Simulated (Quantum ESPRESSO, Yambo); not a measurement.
A series of runs on BaTiO3 (P4mm).

It takes space group P4mm (No. 99, tetragonal). Conventional cell: a = 3.990 Å, b = 3.990 Å, c = 4.023 Å, α = 90.00°, β = 90.00°, γ = 90.00°. Ba has 12 O at 2.80 to 2.87 Å nearest. Ti has 6 O at 1.84 to 2.18 Å nearest. Nearest to O lie 2 Ti at 1.84 to 2.18 Å and 4 Ba at 2.82 Å. O has 2 Ti at 2.00 Å and 4 Ba at 2.80 to 2.87 Å nearest. Farther neighbours and most contacts between anions are not listed.

```xyz
5
Lattice="3.9905 0.0000 0.0000 0.0000 3.9905 0.0000 0.0000 0.0000 4.0230" Properties=species:S:1:pos:R:3 pbc="T T T"
Ba    0.0000    0.0000    0.0000
Ti    1.9952    1.9952    2.1000
O     1.9952    1.9952    3.9385
O     1.9952    0.0000    1.9632
O     0.0000    1.9952    1.9632
```

The cell and positions come from the Crystallography Open Database and are kept as given unless a step says otherwise. Spin-orbit coupling is left out unless a run names it.

Gaps on the mesh. One mesh (4×4×4), Godby-Needs plasmon pole, 165 bands in every cell; hydrostatic strain per length. Fractional positions are the same in all cells, though this structure has free coordinates, so these are clamped-ion slopes. Program: Yambo 5.3.0.

| run | strain (%) | PBE gap (eV) | G0W0 gap (eV) |
| --- | --- | --- | --- |
| -2 % | -2 | 1.978 | 3.513 |
| -1 % | -1 | 1.915 | 3.424 |
| +0 % | 0 | 1.851 | 3.332 |
| +2 % | 2 | 1.724 | 3.139 |

**Question.** Fit the last column against the strain by a parabola and predict the withheld run, +1 % (strain = 1). How good is the prediction?

A parabola y = a + b x + c x² by least squares on 4 rows; the slopes between neighbouring rows, -0.0897, -0.0918 and -0.0963 eV per %, show how far the series bends.

G0W0: 3.332 −0.0935 x −0.00135 x² eV, with an r.m.s. residual of 0.000 eV. It predicts 3.237 eV; the run gave 3.236 eV, a miss of −0.001 eV, 0 % of the range of the series. The prediction is good.

At zero strain the slopes are −64 (PBE) and −94 (G0W0) meV per %. A change of 1 % in length is 3 % in volume, so the volume deformation potential of this gap is -3.12 eV in G0W0.

Limits: not at the basis limit; no spin-orbit coupling; coarse k mesh.

Wall times in the study that this comes from, which may hold more runs than are used here (PBE, BaTiO3, 5 atoms, cutoff 76 Ry), all on 4 MPI ranks of Arm Neoverse N1, shared host:

| program | run | k-mesh | bands | screening cutoff | frequencies | runs | wall time |
| --- | --- | --- | --- | --- | --- | --- | --- |
| Quantum ESPRESSO's pw.x | SCF | 6×6×6 | – | – | – | 5 | 47 to 53 s each |
| Quantum ESPRESSO's pw.x | states at fixed density | 4×4×4 | 165 | – | – | 5 | 58 to 63 s each |

Each time is that of one step. Some steps read the files of earlier runs, which need not all be listed here.

[Paths, hosts, dates, memory and timing lines, banners, echoed tables and standing remarks are left out of the program output.]

[Logs are printed without paths, hosts, clocks, repeated set-up lines and the standing remarks that a program may print on its own settings, such as how far it seeks lower states.]

[Runs of the session that timed out or met a known fault of the program may be left out.]

[Hosts, paths, dates, database ids (printed as entryN), source tags and the programs' standing remarks are cut or masked in the printed files.]

[This study's Quantum ESPRESSO runs used version 7.5.]
